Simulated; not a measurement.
Related calculations, starting from KBaBiWO6 (F-43m).

The structure is cubic, space group F-43m (No. 216). Conventional cell: a = 8.599 Å, b = 8.599 Å, c = 8.599 Å, α = 90.00°, β = 90.00°, γ = 90.00°. Nearest to K lie 12 O at 3.05 Å. Nearest to Ba lie 12 O at 3.05 Å. Nearest to Bi lie 6 O at 2.36 Å. Nearest to W lie 6 O at 1.94 Å. Nearest to O lie 1 W at 1.94 Å and 1 Bi at 2.36 Å and 2 Ba at 3.05 Å and 2 K at 3.05 Å. Farther neighbours and most contacts between anions are not listed.

```xyz
10
Lattice="0.0000 4.2994 4.2994 4.2994 0.0000 4.2994 4.2994 4.2994 0.0000" Properties=species:S:1:pos:R:3 pbc="T T T"
K     6.4491    6.4491    6.4491
Ba    2.1497    2.1497    2.1497
Bi    0.0000    0.0000    0.0000
W     4.2994    4.2994    4.2994
O     2.3589    4.2994    4.2994
O     6.2399    4.2994    4.2994
O     4.2994    4.2994    6.2399
O     4.2994    4.2994    2.3589
O     4.2994    2.3589    4.2994
O     4.2994    6.2399    4.2994
```

The cell is the Materials Project's (PBE, PBE+U or r2SCAN) relaxed one; the ions were relaxed with PBE or PBE+U in the database cell. Spin-orbit coupling is left out unless a run names it.

Gaps on one mesh (2×2×2 mesh, 663 empty bands, screening to 150 eV, PAW set soft_1 files) as the start is changed. Program: an electronic-structure code.

```csv
run,U (eV),start gap (eV),G0W0 gap (eV)
PBE,0,2.138,2.960
"PBE+U(W-d,3)",3,2.221,2.904
"PBE+U(W-d,10)",10,2.529,2.754
```

Fit the last column against U by a straight line and predict the withheld run, PBE+U(W-d,2) (U = 2). How good is the prediction?

Least squares: the means are x = 4.333 and y = 2.873 eV; Σ(x − x̄)(y − ȳ) = -1.09 and Σ(x − x̄)² = 52.67, so the slope is -0.0207.

G0W0: 2.962 −0.0207 x eV, with an r.m.s. residual of 0.003 eV. It predicts 2.921 eV; the run gave 2.924 eV, a miss of +0.003 eV, 1 % of the range of the series. The prediction is good.

The slopes are 0.040 (start) and -0.021 (G0W0) eV per unit.

Limits: not at the basis limit; no spin-orbit coupling; coarse k mesh.

Measured cost of this study's runs, whether or not they are used above (G0W0, KBaBiWO6, 10 atoms, k-mesh 2×2×2, cutoff 420 eV, 663 empty bands, screening cutoff 150 eV, contour deformation), all on 1 × NVIDIA H100 80GB HBM3 (shared by up to 6 runs) with 2 threads of AMD EPYC 7R13 (Zen 3), shared host:

| level | runs | wall time |
| --- | --- | --- |
| PBE | 1 | 10 s |
| PBE+U | 3 | 29 to 44 s each |

[Paths, hosts, dates, memory and timing lines, banners, echoed tables and standing remarks are left out of the program output.]

[Logs are printed without paths, hosts, clocks, repeated set-up lines and the standing remarks that a program may print on its own settings, such as how far it seeks lower states.]

[Runs of the session that timed out or met a known fault of the program may be left out.]

[Cells called generated may have been cut or substituted from an entry of the Crystallography Open Database or the Materials Project.]

[Hosts, paths, dates, database ids (printed as entryN), source tags and the programs' standing remarks are cut or masked in the printed files.]
